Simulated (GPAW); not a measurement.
# S K ELNES/XANES of HfS2 (P-3m1) from DFT, part 2 of 3

What does one-electron theory with a core hole give for the S K edge of HfS2 (P-3m1)?

GPAW 26.7.0; X-ray absorption from dipole matrix elements to empty bands, plane-wave PAW PBE.

So far. Step 2 (Ground state of the crystal): The mesh shows a gap of 1.19 eV, so the hole is first treated in a charged cell, without the excited electron. Step 3 (Spectrum without a core hole, S atom 2): Main maxima below 24 eV (height): 1.2 eV (0.85), 2.4 eV (1.08), 4.5 eV (1.44), 6.6 eV (1.40), 9.9 eV (1.56) and 15.9 eV (0.93). A K edge sees empty p states; the first features are S p mixed into the empty d states of the Hf neighbours, and the broad ones above probably into the cations' higher empty bands.

**5. Spectrum with FCH, S atom 2**

The holes are 7.1 Å apart. In GPAW the data set carries the hole's charge, so charge=0 means a charged cell and charge=-1 a neutral one. The excited electron is left out and a uniform background balances the charge. After the field has converged, empty bands are computed with the density fixed and the dipole matrix elements are summed.

The input, xas.py:

```python
import numpy as np
from ase import Atoms
from ase.parallel import parprint, paropen
from gpaw import GPAW, PW, FermiDirac, Mixer, MixerDif, setup_paths
from gpaw.test import gen
setup_paths.insert(0, '.')
gen('S', name='fch1s', xcname='PBE', corehole=(1, 0, 1), write_xml=True)
from gpaw.mpi import world
world.barrier()

atoms = Atoms('Hf4S8',
    cell=[[-3.63966418, 0, -6.05556247],
     [3.63966418, 0, -6.05556247],
     [3.63966418, -6.30408328, 0]],
    scaled_positions=[[0, 0, 0],
     [0, 0, 0.5],
     [0.5, 0.5, 0],
     [0.5, 0.5, 0.5],
     [0.71530936, 0.04864269, 0.66666667],
     [0.71530936, 0.04864269, 0.16666667],
     [0.21530936, 0.54864269, 0.66666667],
     [0.21530936, 0.54864269, 0.16666667],
     [0.28469064, 0.95135731, 0.83333333],
     [0.28469064, 0.95135731, 0.33333333],
     [0.78469064, 0.45135731, 0.83333333],
     [0.78469064, 0.45135731, 0.33333333]],
    pbc=True)
atoms.calc = calc = GPAW(legacy_gpaw=True, mode=PW(430), xc='PBE', setups={4: 'fch1s'},
    kpts={'size': (3, 3, 3), 'gamma': True}, occupations=FermiDirac(0.02),
    charge=0, mixer=Mixer(0.1, 5, 50), maxiter=150,
    convergence={'density': 0.0001}, txt='scf.txt')
energy = atoms.get_potential_energy() + calc.get_reference_energy()
ef = calc.get_fermi_level()
out = dict(energy=energy, fermi=ef, forces=atoms.get_forces().tolist())
parprint(f'all-electron energy {energy:.4f} eV, Fermi level {ef:.4f} eV')
ev = np.array([[calc.get_eigenvalues(k, s) for k in range(len(calc.get_ibz_k_points()))] for s in range(calc.get_number_of_spins())])
out['homo'], out['lumo'], out['counts'] = ev[ev < ef].max(), ev[ev > ef].min(), sorted(set((ev < ef).sum((0, 2)).tolist()))
out['filled'] = (ev[:, 0] < ef).sum(1).tolist()

from ase.units import Ha
from gpaw.xas import dipole_matrix_elements
nb = int(calc.get_number_of_electrons() / 2) + 188
top, nb = nb, nb + 8 + nb // 12
nscf = calc.fixed_density(kpts={'size': (3, 3, 3), 'gamma': True}, nbands=nb,
    convergence={'bands': top, 'eigenstates': 1e-5}, maxiter=60, txt='nscf.txt')
cell = atoms.cell.array
ops = [cell.T @ U.T @ np.linalg.inv(cell.T) for U in nscf.wfs.kd.symmetry.op_scc]
filled = [48]  # bands filled in the ground state, by spin
E = np.arange(-6, 34, 0.1)
fwhm = np.interp(E, [4, 25], [0.9, 3.5])
Y, X, zero, highest = 0, 0, 1e9, 1e9
for spin in range(nscf.get_number_of_spins()):
    wfs = nscf.wfs
    A = dipole_matrix_elements(wfs.setups[4])
    eps = np.zeros((wfs.kd.nibzkpts, nb))
    d = np.zeros((3, A.shape[1], wfs.kd.nibzkpts, nb), complex)
    for kpt in wfs.kpt_u:
        if kpt.s == spin and 4 in kpt.P_ani:
            eps[kpt.k] = kpt.eps_n * Ha
            d[:, :, kpt.k] = (kpt.weight * wfs.nspins / 2) ** 0.5 * np.inner(A, kpt.P_ani[4])
    world.sum(eps)
    world.sum(d)
    T = np.einsum('amkn,bmkn->abkn', d, d.conj()).real
    T = sum(np.einsum('ai,ijkn,bj->abkn', R, T, R) for R in ops) / len(ops)
    empty = np.ones_like(eps, bool) & (np.arange(nb) >= filled[spin])
    zero, highest = min(zero, eps[empty].min()), min(highest, eps[:, top - 1].min())
    lines = [(eps, T, empty)] if spin == 0 else lines + [(eps, T, empty)]
for eps, T, empty in lines:
    f = np.einsum('aakn->akn', T).reshape(3, -1)
    x = eps.ravel() - zero
    w = np.interp(x, E, fwhm) / 2.35482
    g = np.exp(-0.5 * ((E[:, None] - x) / w) ** 2) / (w * (2 * np.pi) ** 0.5)
    Y = Y + (f * empty.ravel()) @ g.T
    X = X + (f * ~empty.ravel()) @ g.T
out.update(E=E.round(2).tolist(), xas=Y.tolist(), xes=X.tolist(), zero=zero, valid=highest - zero, nk=len(eps), nb=nb)
for i in range(0, len(E), 10):
    parprint(f'{E[i]:7.2f}', *(f'{v:10.3e}' for v in Y[:, i]))
import json
with paropen('out.json', 'w') as f:
    json.dump(out, f)
```

Command:

```console
$ OMP_NUM_THREADS=1 mpirun -n 4 gpaw python xas.py
```

Numbers of over 12 decimals in the logs are rounded to 6 here.

The log of the run:

```text
Input parameters:
  convergence: {density: 0.0001}
  kpts: {gamma: True,
         size: (3, 3, 3)}
  maxiter: 150
  mixer: {backend: pulay,
          beta: 0.1,
          method: separate,
          nmaxold: 5,
          weight: 50}
  mode: {ecut: 430.0,
         name: pw}
  occupations: {fixmagmom: False,
                name: fermi-dirac,
                width: 0.02}
  setups: {4: fch1s}
  xc: PBE

Initialize ...

[... PAW data sets ...]

Reference energy: -1723911.274453  # eV

Spin-paired calculation

[... convergence settings ...]
Symmetries present (total): 2
  [... symmetry matrices ...]

27 k-points: 3 x 3 x 3 Monkhorst-Pack grid
10 k-points in the irreducible part of the Brillouin zone
       k-points in crystal coordinates                weights
   0:     0.00000000    0.00000000    0.00000000          1/27
   1:     0.00000000    0.00000000    0.33333333          2/27
   2:     0.33333333   -0.33333333   -0.33333333          2/27
   3:     0.33333333   -0.33333333    0.33333333          4/27
   4:     0.33333333    0.00000000   -0.33333333          4/27
   5:     0.33333333    0.00000000    0.00000000          4/27
   6:     0.33333333    0.00000000    0.33333333          4/27
   7:     0.33333333    0.33333333   -0.33333333          2/27
   8:     0.33333333    0.33333333    0.00000000          2/27
   9:     0.33333333    0.33333333    0.33333333          2/27

Wave functions: Plane wave expansion
  Cutoff energy: 430.000 eV
  Number of coefficients (min, max): 5605, 5653
  Pulay-stress correction: 0.000000 eV/Ang^3 (de/decut=0.000000)
  Using FFTW library
  Wavefunction extrapolation:
    Improved wavefunction reuse through dual PAW basis

Occupation numbers: Fermi-Dirac:
  width: 0.0200  # eV

Eigensolver
   Davidson(niter=2)

Densities:
  Coarse grid: 35*35*35 grid
  Fine grid: 70*70*70 grid
  Total Charge: 1.000000

Density mixing:
  Method: separate
  Backend: pulay
  Linear mixing parameter: 0.1
  old densities: 5
  Width of damping distribution: 1.1
  Damping of long wavelength oscillations: 50

[... Hamiltonian set-up ...]
Number of atoms: 12
Number of atomic orbitals: 84
Number of bands in calculation: 62
Number of valence electrons: 96
Bands to converge: occupied

... initialized

Initializing position-dependent things.

Density initialized from atomic densities
Creating initial wave functions:
  62 bands from LCAO basis set

               Hf

                  Hf

          S        S
               Hf
            S        S
                  Hf
              S        S

                S        S

Atomic positions and initial magnetic moments

Positions:
   0 Hf     0.000000    0.000000    0.000000    ( 0.0000,  0.0000,  0.0000)
   1 Hf     1.819832   -3.152042    0.000000    ( 0.0000,  0.0000,  0.0000)
   2 Hf     0.000000    0.000000   -6.055562    ( 0.0000,  0.0000,  0.0000)
   3 Hf     1.819832   -3.152042   -6.055562    ( 0.0000,  0.0000,  0.0000)
   4 S      0.000000   -4.202722   -4.626159    ( 0.0000,  0.0000,  0.0000)
   5 S     -1.819832   -1.050681   -4.626159    ( 0.0000,  0.0000,  0.0000)
   6 S      3.639664   -4.202722   -4.626159    ( 0.0000,  0.0000,  0.0000)
   7 S      1.819832   -1.050681   -4.626159    ( 0.0000,  0.0000,  0.0000)
   8 S      5.459496   -5.253403   -7.484966    ( 0.0000,  0.0000,  0.0000)
   9 S      3.639664   -2.101361   -7.484966    ( 0.0000,  0.0000,  0.0000)
  10 S      1.819832   -5.253403   -7.484966    ( 0.0000,  0.0000,  0.0000)
  11 S     -0.000000   -2.101361   -7.484966    ( 0.0000,  0.0000,  0.0000)

Unit cell:
           periodic     x           y           z      points  spacing
  1. axis:    yes   -3.639664    0.000000   -6.055562    35     0.1598
  2. axis:    yes    3.639664    0.000000   -6.055562    35     0.1598
  3. axis:    yes    3.639664   -6.304083    0.000000    35     0.1801

  Lengths:   7.065196   7.065196   7.279328
  Angles:   75.073660 104.926340  62.015504

Effective grid spacing dv^(1/3) = 0.1864

iter:   1  -104.297289
iter:   2  -102.304012   -0.90  -1.05
iter:   3   -99.293561   -0.60  -1.12
iter:   4   -99.167071   -1.21  -1.36
iter:   5   -99.429590   -1.48  -1.48
iter:   6   -99.387097   -1.24  -1.71
iter:   7   -99.236205   -1.91  -1.91
iter:   8   -99.211275   -3.41  -2.16
iter:   9   -99.204546c  -2.42  -2.38
iter:  10   -99.197154c  -3.15  -2.50
iter:  11   -99.196853c  -4.54  -3.00
iter:  12   -99.196801c  -5.16  -3.14
iter:  13   -99.196713c  -5.05  -3.31
iter:  14   -99.196740c  -5.10  -3.42
iter:  15   -99.196691c  -5.92  -3.45
iter:  16   -99.196682c  -6.21  -3.63
iter:  17   -99.196678c  -6.38  -3.75
iter:  18   -99.196676c  -6.24  -4.14c
iter:  19   -99.196675c  -7.72c -4.40c

Converged after 19 iterations.

Dipole moment: (-0.693172, -0.233985, 0.661012) |e|*Ang

Energy contributions relative to reference atoms: (reference = -1723911.274453)

Kinetic:        +61.444305
Potential:      -90.867573
External:        +0.000000
XC:             -68.313636
Entropy (-ST):   -0.000000
Local:           -1.459771
SIC:             +0.000000
--------------------------
Free energy:    -99.196675
Extrapolated:   -99.196675

Showing only first 2 kpts
 Kpt  Band  Eigenvalues  Occupancy
  0    46      4.68552    2.00000
  0    47      4.70272    2.00000
  0    48      5.91239    0.00000
  0    49      5.99874    0.00000

  1    46      4.16224    2.00000
  1    47      4.67957    2.00000
  1    48      6.24062    0.00000
[...]
Fermi level: 5.21955

Gap: 1.210 eV
Transition (v -> c):
  (s=0, k=0, n=47, [0.00, 0.00, 0.00]) -> (s=0, k=0, n=48, [0.00, 0.00, 0.00])
No difference between direct/indirect transitions

Forces in eV/Ang:
  0 Hf    0.00000   -1.46738   -0.81918
  1 Hf   -1.25440    0.74365   -0.81789
  2 Hf    0.00000   -0.01516    0.11262
  3 Hf    1.25440    0.74365   -0.81789
  4 S     0.00000   -0.00629    1.37999
  5 S    -0.10240   -0.04655    0.27450
  6 S     0.00000    0.10646    0.27201
  7 S     0.10240   -0.04655    0.27450
  8 S     0.32642    0.17286   -0.00600
  9 S     0.00000    0.01222    0.14314
 10 S    -0.32642    0.17286   -0.00600
 11 S     0.00000   -0.36970    0.01144
Scalar-relativistic atomic PBE calculation for S (Sulfur, Z=16)
Core hole in 1s state (1s occupation: 1.0)
450 radial gridpoints.
|------------------------------------------------|
|------------------------------------------------|
[... the atom generator's iteration count ...]

Energy contributions:
-------------------------
Kinetic:     +308.185547
XC:           -20.950884
Potential:   -594.586668
-------------------------
Total:       -307.352006

state      eigenvalue         ekin         rmax
-----------------------------------------------
1s^1.0 :   -94.934283   126.064227        0.062
2s^2.0 :    -9.388817    20.721762        0.372
2p^6.0 :    -7.534702    20.423216        0.303
3s^2.0 :    -1.143740     3.483173        1.293
3p^4.0 :    -0.718992     2.793039        1.390
-----------------------------------------------
(units: Bohr and Hartree)

Generating PAW setup
Kinetic energy of the core from tauc = 290.824512
Cutoffs:
rc(s)=1.840
rc(p)=1.850
rc(d)=1.700
rc(vbar)=1.720
rc(comp)=1.430
rc(nct)=1.850

Kinetic energy of the core states: 290.047046
Charge: 1.0
Core electrons: 9.0
Valence electrons: 6.0
Pseudo-core charge: 0.024184
Shape function alpha=4.890
Pseudo-electron charge 6.375793
state    eigenvalue         norm
--------------------------------
3s(2) :    -1.143740     1.241181
*s    :    -0.143740
3p(4) :    -0.718992     0.967312
*p    :     0.281008
*d    :     0.000000
--------------------------------

Diagonalizing with gridspacing h=0.050

state   all-electron     PAW
-------------------------------
3s:      -1.143740    -1.144551
3p:      -0.718992    -0.719674
*d:                   -0.150764
*f:                   -0.016520
-------------------------------
all-electron energy -1724010.4711 eV, Fermi level 5.2196 eV
[...]
31.00  3.046e-06  3.041e-06  2.917e-06
  32.00  3.392e-06  3.374e-06  3.064e-06
  33.00  3.406e-06  3.389e-06  3.138e-06
```

Run time: 4.1 min. Hardware: 4 MPI ranks of Intel Xeon Platinum 8259CL at 2.50GHz (Skylake/Cascade Lake), shared host; peak memory 0.38 GiB.

The S K spectrum, S atom 2, full core hole (charged cell) (energy from the lowest empty level; intensity scaled to a mean of 1 over the first 20 eV; polarised curves are means over the symmetry-equivalent atoms):

```tsv
E (eV)	isotropic	ε ⊥ c	ε ∥ c
-2.0	0.00	0.00	0.00
-1.4	0.00	0.00	0.00
-0.8	0.01	0.00	0.02
-0.2	0.10	0.04	0.23
0.4	0.41	0.30	0.63
1.0	0.85	0.80	0.95
1.6	0.75	0.77	0.72
2.2	1.09	1.01	1.24
2.8	0.59	0.57	0.65
3.4	0.78	0.94	0.44
4.0	1.98	2.42	1.09
4.6	1.58	1.59	1.56
5.2	1.04	0.91	1.32
5.8	1.08	1.03	1.19
6.4	1.32	1.39	1.19
7.0	1.16	1.29	0.90
7.6	0.95	0.99	0.85
8.2	1.14	1.10	1.23
8.8	1.42	1.39	1.48
9.4	1.55	1.64	1.36
10.0	1.45	1.56	1.24
10.6	1.20	1.23	1.16
11.2	0.95	0.94	0.96
11.8	0.76	0.76	0.74
12.4	0.64	0.64	0.64
13.0	0.62	0.61	0.64
13.6	0.69	0.70	0.68
14.2	0.79	0.82	0.73
14.8	0.86	0.90	0.79
15.4	0.90	0.92	0.87
16.0	0.91	0.88	0.98
16.6	0.92	0.84	1.09
17.2	0.93	0.82	1.14
17.8	0.93	0.84	1.12
18.4	0.93	0.88	1.03
19.0	0.94	0.94	0.95
19.6	0.95	0.98	0.89
20.2	0.95	0.99	0.86
20.8	0.92	0.96	0.85
21.4	0.87	0.88	0.85
22.0	0.81	0.80	0.84
22.6	0.77	0.74	0.82
23.2	0.75	0.72	0.81
23.8	0.75	0.73	0.79
24.4	0.78	0.77	0.78
25.0	0.80	0.82	0.78
25.6	0.82	0.84	0.78
26.2	0.83	0.86	0.79
26.8	0.84	0.85	0.81
27.4	0.84	0.85	0.84
28.0	0.86	0.84	0.89
28.6	0.89	0.86	0.95
29.2	0.95	0.92	1.02
29.8	1.05	1.02	1.10
30.4	1.16	1.16	1.18
31.0	1.27	1.29	1.24
31.6	1.35	1.39	1.28
```

Main maxima below 24 eV (height): 1.1 eV (0.85), 2.2 eV (1.09), 4.1 eV (2.04), 6.5 eV (1.33), 9.4 eV (1.55) and 19.8 eV (0.95). 

The hole costs E(hole) − E(ground) = 2476.54 eV, and the lowest empty level of the hole cell on the spectrum's mesh lies at 5.91 eV, which puts the zero at 2482.45 eV. One term is added: -16.94 eV, since the hole is spin-paired here and a spin-polarised one costs that much less in the free atom (computed apart). The photon energy is then 2465.51 eV. The functional and the charged cell's background leave an error of a few eV in such absolute values.

**6. Spectrum with XCH, S atom 2**

The holes are 7.1 Å apart. In GPAW the data set carries the hole's charge, so charge=0 means a charged cell and charge=-1 a neutral one. The excited electron is kept in the cell, where it fills the lowest empty states and screens the hole. After the field has converged, empty bands are computed with the density fixed and the dipole matrix elements are summed.

Changed against the first core-hole run: core hole to XCH, with the smearing that suits a partly filled band.

xas.py, as its differences from that of step 5:

```diff
@@ -28,4 +28,4 @@
 atoms.calc = calc = GPAW(legacy_gpaw=True, mode=PW(430), xc='PBE', setups={4: 'fch1s'},
-    kpts={'size': (3, 3, 3), 'gamma': True}, occupations=FermiDirac(0.02),
-    charge=0, mixer=Mixer(0.1, 5, 50), maxiter=150,
+    kpts={'size': (3, 3, 3), 'gamma': True}, occupations=FermiDirac(0.04),
+    charge=-1, mixer=Mixer(0.1, 5, 50), maxiter=150,
     convergence={'density': 0.0001}, txt='scf.txt')
```

The log of the run:

```text
Input parameters:
  charge: -1
  convergence: {density: 0.0001}
  kpts: {gamma: True,
         size: (3, 3, 3)}
  maxiter: 150
  mixer: {backend: pulay,
          beta: 0.1,
          method: separate,
          nmaxold: 5,
          weight: 50}
  mode: {ecut: 430.0,
         name: pw}
  occupations: {fixmagmom: False,
                name: fermi-dirac,
                width: 0.04}
  setups: {4: fch1s}
  xc: PBE

[...]
*p    :     0.281008
*d    :     0.000000
--------------------------------

Diagonalizing with gridspacing h=0.050

state   all-electron     PAW
-------------------------------
3s:      -1.143740    -1.144551
3p:      -0.718992    -0.719674
*d:                   -0.150764
*f:                   -0.016520
-------------------------------
all-electron energy -1724004.3801 eV, Fermi level 6.2103 eV
[...]
32.00  3.394e-06  3.375e-06  3.056e-06
  33.00  3.401e-06  3.386e-06  3.137e-06
[key lines of the parts left out:]
Converged after 19 iterations.
Dipole moment: (-0.685268, -0.230378, 0.666920) |e|*Ang
Free energy:    -93.123907
Fermi level: 6.21027
```

Elapsed: 4.2 min, on 4 MPI ranks; peak memory 0.38 GiB.

```tsv
E (eV)	first run	this run
-2.0	0.00	0.00
-1.0	0.00	0.00
0.0	0.18	0.17
1.0	0.85	0.82
2.0	1.00	0.95
3.0	0.47	0.51
4.0	1.98	1.80
5.0	1.14	1.19
6.0	1.17	1.25
7.0	1.16	1.16
8.0	1.05	1.14
9.0	1.49	1.51
10.0	1.45	1.41
11.0	1.03	0.99
12.0	0.71	0.69
13.0	0.62	0.63
14.0	0.76	0.77
15.0	0.88	0.89
16.0	0.91	0.92
17.0	0.92	0.93
18.0	0.93	0.93
19.0	0.94	0.94
20.0	0.95	0.94
21.0	0.91	0.89
22.0	0.81	0.79
23.0	0.75	0.74
24.0	0.76	0.76
25.0	0.80	0.80
26.0	0.83	0.83
27.0	0.84	0.84
28.0	0.86	0.86
29.0	0.93	0.93
30.0	1.09	1.09
31.0	1.27	1.27
32.0	1.39	1.38
```

Against the first run the r.m.s. difference is 4 %. The highest intensity below 16 eV goes from 4.1 eV (2.04) to 4.2 eV (1.93).

The photon energy of the zero moves by +0.18 eV.

[end of part 2 of 3]

[Banner, clock and machine lines of the logs are left out without a mark of their own.]

[Logs are printed without paths, hosts, clocks, repeated set-up lines and the standing remarks that a program may print on its own settings, such as how far it seeks lower states.]

[Hosts, paths, dates, database ids (printed as entryN), source tags and the programs' standing remarks are cut or masked in the printed files.]

[Lists of maxima count a maximum above −3 eV only where it reaches 4 % of the highest in the window and stands out from its surroundings by 2 % of it (1.5 % where it reaches 55 %); shoulders and weaker maxima are passed over, and of the rest the first, up to two pre-edge ones and the few strongest are named.]
